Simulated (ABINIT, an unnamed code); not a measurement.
# Tb (P6_3/mmc): phonons and their coupling to the electrons, part 5 of 6

How strong is the electron-phonon coupling in Tb (P6_3/mmc)?

ABINIT 10.8.3; DFT PBE, scalar-relativistic, plane waves, PseudoDojo norm-conserving, 4f in core pseudopotentials.

So far, electron-phonon coupling constant: step 10 (electron-phonon sums) 0.923. Also logarithmic mean frequency weighted by the coupling (K): step 10 101. The relaxed cell has a = 3.619, c = 5.682 Å (conventional setting).

## 11. Coupling on the Fermi surface

The same sum with Gaussians of 0.14 eV shows how far λ hangs on the way of summing.

Contents of eph.abi:

```
# electron-phonon driver
optdriver 7
eph_task 1
getwfk_filepath "nscfo_WFK"
getddb_filepath "all_DDB"
getdvdb_filepath "all_DVDB"
ddb_ngqpt 3 3 2
eph_intmeth 1
eph_fsmear 0.005
eph_fsewin 0.15
symdynmat 0
dipdip 0
dipquad 0
quadquad 0
ph_ngqpt 12 12 12
ph_nqshift 1
ph_qshift 0.0 0.0 0.0
ph_intmeth 1
ph_smear 3.0 meV
ph_ndivsm 8
ph_nqpath 8
ph_qpath 
    0.0 0.0 0.0
    0.5 0.0 0.0
    0.33333333 0.33333333 0.0
    0.0 0.0 0.0
    0.0 0.0 0.5
    0.5 0.0 0.5
    0.33333333 0.33333333 0.5
    0.0 0.0 0.5
prtphdos 0

# basis, mesh and filling
ecut 21.0
ngkpt 18 18 12
nshiftk 1
shiftk 0.0 0.0 0.0
istwfk *1
occopt 7
tsmear 0.01
nband 18
nstep 100
diemac 1000000.0
prtebands 0
prtgsr 0

# cell and atoms
acell 3*1.0 Angstrom
rprim 
    3.61949028 0.0 0.0
    -1.80974514 3.134570531 0.0
    0.0 0.0 5.682184591
ntypat 1
znucl 65
natom 2
typat 1 1
xred 
    1/3 2/3 0.25
    2/3 1/3 0.75
pp_dirpath "./pseudo"
pseudos "Tb.upf"
```

Run with:

```bash
$ OMP_NUM_THREADS=1 mpirun -n 4 abinit eph.abi > eph.log
```

eph.abo, the main output file:

```text
[banners, grids, parts of the stress and lines that vanish by symmetry left out]
- input  file    -> eph.abi
- output file    -> eph.abo
- root for input  files -> ephi
- root for output files -> epho

 Symmetries : space group P6_3/m m c (#194); Bravais hP (primitive hexag.)
================================================================================
 Values of the parameters that define the memory need of the present run
     intxc =       0    ionmov =       0      iscf =       7    lmnmax =       7
     lnmax =       7     mgfft =      48  mpssoang =       4    mqgrid =    3001
     natom =       2  nloc_mem =       1    nspden =       1   nspinor =       1
    nsppol =       1      nsym =      24    n1xccc =    2501    ntypat =       1
    occopt =       7   xclevel =       2
-    mband =          18        mffmem =           1         mkmem =          65
       mpw =        2031          nfft =       43200          nkpt =         259
================================================================================
================================================================================

--------------------------------------------------------------------------------
------------- Echo of variables that govern the present computation ------------
--------------------------------------------------------------------------------
-
- outvars: echo of selected default values
-   iomode0 =  0 , fftalg0 =312 , wfoptalg0 =  0
-
- outvars: echo of global parameters not present in the input file
-  max_nthreads =    1
-
 -outvars: echo values of preprocessed input variables --------
            acell      1.8897261259E+00  1.8897261259E+00  1.8897261259E+00 Bohr
              amu      1.58925340E+02
        ddb_ngqpt        3    3    2
           dipdip           0
          dipquad           0
             ecut      2.10000000E+01 Hartree
       eph_fsewin      1.50000000E-01 Hartree
       eph_fsmear      5.00000000E-03 Hartree
      eph_intmeth           1
-          fftalg         312
           istwfk        1    0    0    0    0    0    0    0    0    1
                         0    0    0    0    0    0    0    0    0    0
                         0    0    0    0    0    0    0    0    0    0
                         0    0    0    0    0    0    0    0    0    0
                         0    0    0    0    0    0    0    0    0    0
                       outvar_i_n : Printing only first  50 k-points.
              ixc     -101130
              kpt      0.00000000E+00  0.00000000E+00  0.00000000E+00
                       5.55555556E-02  0.00000000E+00  0.00000000E+00
                       1.11111111E-01  0.00000000E+00  0.00000000E+00
                       1.66666667E-01  0.00000000E+00  0.00000000E+00
                       [...]
                       outvar_i_n : Printing only first  50 k-points.
         kptrlatt       18    0    0      0   18    0      0    0   12
          kptrlen      1.23117216E+02
P           mkmem          65
            natom           2
            nband          18
            ngfft          30      30      48
             nkpt         259
            nstep         100
             nsym          24
           ntypat           1
              occ      2.000000  2.000000  2.000000  2.000000  2.000000  2.000000
                       2.000000  2.000000  2.000000  2.000000  2.000000  0.000000
                       0.000000  0.000000  0.000000  0.000000  0.000000  0.000000
                       2.000000  2.000000  2.000000  2.000000  2.000000  2.000000
                       [...]
                       prtocc : prtvol=0, do not print more k-points.
           occopt           7
        optdriver           7
       ph_intmeth        1
        ph_ndivsm           8
         ph_ngqpt       12   12   12
        ph_nqpath           8
         ph_smear      1.10247967E-04 Hartree
        prtebands           0
           prtgsr           0
         prtphdos           0
         quadquad           0
            rprim      3.6194902800E+00  0.0000000000E+00  0.0000000000E+00
                      -1.8097451400E+00  3.1345705310E+00  0.0000000000E+00
                       0.0000000000E+00  0.0000000000E+00  5.6821845910E+00
          spgroup         194
        symdynmat        0
           symrel      1  0  0   0  1  0   0  0  1      -1  0  0   0 -1  0   0  0 -1
                       0  1  0   1  0  0   0  0  1       0 -1  0  -1  0  0   0  0 -1
                       1  1  0  -1  0  0   0  0  1      -1 -1  0   1  0  0   0  0 -1
                      -1  0  0   1  1  0   0  0  1       1  0  0  -1 -1  0   0  0 -1
                       [...]
            tnons      0.0000000  0.0000000  0.0000000     0.0000000  0.0000000  0.0000000
                       0.0000000  0.0000000  0.5000000     0.0000000  0.0000000  0.5000000
                       0.0000000  0.0000000  0.5000000     0.0000000  0.0000000  0.5000000
                       0.0000000  0.0000000  0.0000000     0.0000000  0.0000000  0.0000000
                       [...]
            typat      1  1
              wtk        0.00026    0.00154    0.00154    0.00154    0.00154    0.00154
                         0.00154    0.00154    0.00154    0.00077    0.00154    0.00309
                         0.00309    0.00309    0.00309    0.00309    0.00309    0.00309
                         0.00154    0.00309    0.00309    0.00309    0.00309    0.00309
                       [...]
                       outvars : Printing only first  50 k-points.
           xangst      5.5614085108E-17  2.0897136873E+00  1.4205461478E+00
                       1.8097451400E+00  1.0448568437E+00  4.2616384433E+00
            xcart      1.0509538960E-16  3.9489865506E+00  2.6844431685E+00
                       3.4199226723E+00  1.9744932753E+00  8.0533295054E+00
             xred      3.3333333333E-01  6.6666666667E-01  2.5000000000E-01
                       6.6666666667E-01  3.3333333333E-01  7.5000000000E-01
            znucl       65.00000

================================================================================

 chkinp: Checking input parameters for consistency.

================================================================================
== DATASET  1 ==================================================================
-   mpi_nproc: 4, omp_nthreads: 1 (-1 if OMP is not activated)

--- !DatasetInfo
iteration_state: {dtset: 1, }
dimensions: {natom: 2, nkpt: 259, mband: 18, nsppol: 1, nspinor: 1, nspden: 1, mpw: 2031, }
cutoff_energies: {ecut:  21.0, pawecutdg:  -1.0, }
electrons: {nelect:   2.20000000E+01, charge:   0.00000000E+00, occopt:   7.00000000E+00, tsmear:   1.00000000E-02, }
meta: {optdriver: 7, eph_task: 1, }
...

 mkfilename: getwfk from: nscfo_WFK

 mkfilename: getddb from: all_DDB

 mkfilename: getdvdb from: all_DVDB

- Reading GS states from WFK file: nscfo_WFK
- Reading DDB from file: all_DDB
- Reading DVDB from file: all_DVDB

  ==== Info on the Cryst% object ====
 Real(R)+Recip(G) space primitive vectors, cartesian coordinates (Bohr,Bohr^-1):
 R(1)=  6.8398453  0.0000000  0.0000000  G(1)=  0.1462021  0.0844098  0.0000000
 R(2)= -3.4199227  5.9234798  0.0000000  G(2)=  0.0000000  0.1688197  0.0000000
 R(3)=  0.0000000  0.0000000 10.7377727  G(3)=  0.0000000  0.0000000  0.0931292
 Unit cell volume ucvol=  4.3504823E+02 bohr^3
 Angles (23,13,12)=  9.00000000E+01  9.00000000E+01  1.20000000E+02 degrees
 Time-reversal symmetry is present
 Reduced atomic positions [iatom, xred, symbol]:
    1)    0.3333333  0.6666667  0.2500000  Tb
    2)    0.6666667  0.3333333  0.7500000  Tb

 DDB file with 6 blocks has been read.
- Cannot find dielectric tensor and Born effective charges in DDB file: all_DDB
 Values initialized with zeros.
- Cannot find quadrupole tensor in DDB file: all_DDB
 Values initialized with zeros.
       Homogeneous q point set in the B.Z.
 Grid q points  :       18
  1)   0.00000000E+00  0.00000000E+00  0.00000000E+00
  2)   3.33333333E-01  0.00000000E+00  0.00000000E+00
  3)  -3.33333333E-01  0.00000000E+00  0.00000000E+00
  4)   0.00000000E+00  3.33333333E-01  0.00000000E+00
  5)   3.33333333E-01  3.33333333E-01  0.00000000E+00
  6)  -3.33333333E-01  3.33333333E-01  0.00000000E+00
  7)   0.00000000E+00 -3.33333333E-01  0.00000000E+00
  8)   3.33333333E-01 -3.33333333E-01  0.00000000E+00
  9)  -3.33333333E-01 -3.33333333E-01  0.00000000E+00
 10)   0.00000000E+00  0.00000000E+00  5.00000000E-01
 11)   3.33333333E-01  0.00000000E+00  5.00000000E-01
 12)  -3.33333333E-01  0.00000000E+00  5.00000000E-01
 13)   0.00000000E+00  3.33333333E-01  5.00000000E-01
 14)   3.33333333E-01  3.33333333E-01  5.00000000E-01
 15)  -3.33333333E-01  3.33333333E-01  5.00000000E-01
 16)   0.00000000E+00 -3.33333333E-01  5.00000000E-01
 17)   3.33333333E-01 -3.33333333E-01  5.00000000E-01
 18)  -3.33333333E-01 -3.33333333E-01  5.00000000E-01

 The interatomic forces have been obtained

--- Pseudopotential description ------------------------------------------------
- pspini: atom type   1  psp file is ./pseudo/Tb.upf

   1.26817954E+03                                ecore*ucvol(ha*bohr**3)
--------------------------------------------------------------------------------

 Linear tetrahedron method.
 Mesh step:  10.0 (meV) with npts: 5727
 From emin: -43.1 to emax:  14.1 (eV)
 Number of k-points in the IBZ: 259
 Fermi level:   6.67695665E+00 (eV)
 Total electron DOS at Fermi level in states/eV:   3.79185952E+00
 Total number of electrons at eF:   22.0

- Writing electron DOS to file: epho_EDOS

 ==== Fermi surface info ====
 FS integration done with gaussian method and broadening:  0.1 (meV)
 Total number of k-points in the full mesh: 3888
 For spin: 1
    Number of BZ k-points close to the Fermi surface: 3888 [100.0 %]
    Maximum number of bands crossing the Fermi level: 10
    min band: 9
    Max band: 18

 q-point =    0.000000E+00    0.000000E+00    0.000000E+00
 Mode number    Frequency (Ha)  Linewidth (Ha)  Lambda(q,n)
    1        0.000000E+00    0.000000E+00    0.000000E+00
    2        0.000000E+00    0.000000E+00    0.000000E+00
    3        0.000000E+00    0.000000E+00    0.000000E+00
    4        2.794165E-04    6.928759E-06    2.737780E-01
    5        2.794165E-04    6.928778E-06    2.737788E-01
    6        4.736236E-04    8.508307E-06    1.170102E-01

 q-point =    3.333333E-01    0.000000E+00    0.000000E+00
 Mode number    Frequency (Ha)  Linewidth (Ha)  Lambda(q,n)
    1        2.205890E-04    2.259570E-06    1.432536E-01
    2        2.350329E-04    2.067499E-06    1.154610E-01
    3        3.806290E-04    5.404198E-06    1.150734E-01
    4        3.926309E-04    3.951875E-06    7.908268E-02
    5        4.162455E-04    8.199983E-06    1.460027E-01
    6        4.645393E-04    3.759194E-06    5.373991E-02

 q-point =    3.333333E-01    3.333333E-01    0.000000E+00
 Mode number    Frequency (Ha)  Linewidth (Ha)  Lambda(q,n)
    1        3.465882E-04    7.968292E-06    2.046374E-01
    2        3.465882E-04    7.968289E-06    2.046373E-01
[...]
q-point =    0.000000E+00    0.000000E+00    5.000000E-01
 Mode number    Frequency (Ha)  Linewidth (Ha)  Lambda(q,n)
[...]
q-point =    3.333333E-01    0.000000E+00    5.000000E-01
 Mode number    Frequency (Ha)  Linewidth (Ha)  Lambda(q,n)
[...]
6        4.514815E-04    4.899403E-06    7.414988E-02

 q-point =    3.333333E-01    3.333333E-01    5.000000E-01
 Mode number    Frequency (Ha)  Linewidth (Ha)  Lambda(q,n)
    1        2.087852E-04    7.395850E-06    5.234027E-01
    2        2.087852E-04    7.395845E-06    5.234023E-01
    3        4.354555E-04    5.391226E-06    8.770962E-02
    4        4.354555E-04    5.391230E-06    8.770969E-02
    5        4.563021E-04    5.704340E-06    8.451770E-02
    6        4.563021E-04    5.704342E-06    8.451772E-02

 lambda=   0.7951

== END DATASET(S) ==============================================================
================================================================================

 -outvars: echo values of variables after computation
            acell      1.8897261259E+00  1.8897261259E+00  1.8897261259E+00 Bohr
           etotal      0.0000000000E+00
            fcart      0.0000000000E+00  0.0000000000E+00  0.0000000000E+00
           strten      0.0000000000E+00  0.0000000000E+00  0.0000000000E+00
================================================================================
```

Read from the output:

```
electron-phonon coupling constant                   : 0.7951
logarithmic mean frequency weighted by the coupling : 97.7 K
```

Couplings of single modes at the solved wavevectors; frequencies and widths converted from Hartree. Mode couplings:

```
    q (fractions)  mode  frequency (cm⁻¹)  lambda  linewidth (GHz)
            0 0 0     4              61.3  0.2738            45.59
            0 0 0     5              61.3  0.2738            45.59
            0 0 0     6             103.9   0.117            55.98
       0.3333 0 0     1              48.4  0.1433            14.87
       0.3333 0 0     2              51.6  0.1155             13.6
       0.3333 0 0     3              83.5  0.1151            35.56
       0.3333 0 0     4              86.2  0.0791               26
       0.3333 0 0     5              91.4   0.146            53.95
       0.3333 0 0     6               102  0.0537            24.73
  0.3333 0.3333 0     1              76.1  0.2046            52.43
  0.3333 0.3333 0     2              76.1  0.2046            52.43
  0.3333 0.3333 0     3              76.7  0.1643            42.83
  0.3333 0.3333 0     4              76.7  0.1643            42.83
  0.3333 0.3333 0     5              92.7  0.0566            21.53
  0.3333 0.3333 0     6               101  0.1059             47.8
          0 0 0.5     1              45.3  0.0755             6.85
          0 0 0.5     2              45.3  0.0755             6.85
          0 0 0.5     3              45.3  0.0755             6.85
          0 0 0.5     4              45.3  0.0755             6.85
          0 0 0.5     5              80.9  0.0945            27.36
          0 0 0.5     6              80.9  0.0945            27.36
     0.3333 0 0.5     1              64.2  0.1777            32.39
     0.3333 0 0.5     2              64.2  0.1777            32.39
     0.3333 0 0.5     3              67.8  0.1363            27.77
     0.3333 0 0.5     4              67.8  0.1363            27.77
     0.3333 0 0.5     5              99.1  0.0741            32.24
     0.3333 0 0.5     6              99.1  0.0741            32.24
0.3333 0.3333 0.5     1              45.8  0.5234            48.66
0.3333 0.3333 0.5     2              45.8  0.5234            48.66
0.3333 0.3333 0.5     3              95.6  0.0877            35.47
0.3333 0.3333 0.5     4              95.6  0.0877            35.47
0.3333 0.3333 0.5     5             100.1  0.0845            37.53
0.3333 0.3333 0.5     6             100.1  0.0845            37.53
```

The run also writes an interpolated α²F; it is smeared by 3 meV, which distorts soft spectra, and is not used here.

λ sums to 0.80 on the q mesh, where the acoustic modes at Γ count as zero, against 0.92 by tetrahedra; the strongest single coupling, 0.52, is that of mode 1 at q = (0.3333 0.3333 0.5).

## 12. Electron-phonon sums

The same sum with Gaussians of 0.27 eV shows how far λ hangs on the way of summing.

Changes to eph.abi since step 11:

```diff
@@ -8,3 +8,3 @@
 eph_intmeth 1
-eph_fsmear 0.005
+eph_fsmear 0.01
 eph_fsewin 0.15
```

eph.abo, the main output file:

```text
[banners, grids, parts of the stress and lines that vanish by symmetry left out]
- input  file    -> eph.abi
- output file    -> eph.abo
- root for input  files -> ephi
[...]
Symmetries : space group P6_3/m m c (#194); Bravais hP (primitive hexag.)
[...]
mpw =        2031          nfft =       43200          nkpt =         259
[...]
== DATASET  1 ==================================================================
[...]
cutoff_energies: {ecut:  21.0, pawecutdg:  -1.0, }
[...]
Total number of k-points in the full mesh: 3888
[...]
lambda=   0.5861
[...]
fcart      0.0000000000E+00  0.0000000000E+00  0.0000000000E+00
           strten      0.0000000000E+00  0.0000000000E+00  0.0000000000E+00
================================================================================

[key lines of the parts left out:]
Fermi level:   6.67695665E+00 (eV)
```

Numbers from this step:

- electron-phonon coupling constant: 0.5861
- logarithmic mean frequency weighted by the coupling: 98.3 K

Couplings of single modes at the solved wavevectors; frequencies and widths converted from Hartree. Mode couplings:

```
    q (fractions)  mode  frequency (cm⁻¹)  lambda  linewidth (GHz)
            0 0 0     4              61.3  0.1558            25.95
            0 0 0     5              61.3  0.1558            25.95
            0 0 0     6             103.9  0.0839            40.14
       0.3333 0 0     1              48.4   0.106               11
       0.3333 0 0     2              51.6   0.094            11.07
       0.3333 0 0     3              83.5  0.0769            23.75
       0.3333 0 0     4              86.2  0.0632            20.77
       0.3333 0 0     5              91.4  0.1082            39.98
       0.3333 0 0     6               102    0.05            23.02
  0.3333 0.3333 0     1              76.1  0.1457            37.33
  0.3333 0.3333 0     2              76.1  0.1457            37.33
  0.3333 0.3333 0     3              76.7   0.119            31.02
  0.3333 0.3333 0     4              76.7   0.119            31.02
  0.3333 0.3333 0     5              92.7  0.0484            18.42
  0.3333 0.3333 0     6               101  0.0807            36.43
          0 0 0.5     1              45.3  0.0584              5.3
          0 0 0.5     2              45.3  0.0584              5.3
          0 0 0.5     3              45.3  0.0584              5.3
          0 0 0.5     4              45.3  0.0584              5.3
          0 0 0.5     5              80.9  0.0602            17.43
          0 0 0.5     6              80.9  0.0602            17.43
     0.3333 0 0.5     1              64.2  0.1328            24.21
     0.3333 0 0.5     2              64.2  0.1328            24.21
     0.3333 0 0.5     3              67.8  0.0937            19.09
     0.3333 0 0.5     4              67.8  0.0937            19.09
     0.3333 0 0.5     5              99.1  0.0613            26.66
     0.3333 0 0.5     6              99.1  0.0613            26.67
0.3333 0.3333 0.5     1              45.8   0.376            34.96
0.3333 0.3333 0.5     2              45.8   0.376            34.96
0.3333 0.3333 0.5     3              95.6  0.0662            26.77
0.3333 0.3333 0.5     4              95.6  0.0662            26.77
0.3333 0.3333 0.5     5             100.1  0.0677            30.07
0.3333 0.3333 0.5     6             100.1  0.0677            30.07
```

The run also writes an interpolated α²F; it is smeared by 3 meV, which distorts soft spectra, and is not used here.

λ sums to 0.59 on the q mesh, where the acoustic modes at Γ count as zero, against 0.92 by tetrahedra; the strongest single coupling, 0.38, is that of mode 1 at q = (0.3333 0.3333 0.5).

## 13. The ways of summing compared

On a dense enough mesh, tetrahedra and narrow Gaussians give the same coupling.

λ by way of summing:

```csv
Fermi-surface sums,lambda (q mesh),ω_log (K)
tetrahedra,0.9232,101.3
Gaussian 0.005 Ha,0.7951,97.7
Gaussian 0.01 Ha,0.5861,98.3
```

On the q mesh λ spans 0.59 to 0.92, so the value hangs on the way of summing and is not settled.

(Continued in part 6 of 6.)

[Host names and launcher messages were left out of these logs when they were recorded.]

[Logs are printed without paths, hosts, clocks, repeated set-up lines and the standing remarks that a program may print on its own settings, such as how far it seeks lower states.]

[Hosts, paths, dates, database ids (printed as entryN), source tags and the programs' standing remarks are cut or masked in the printed files.]
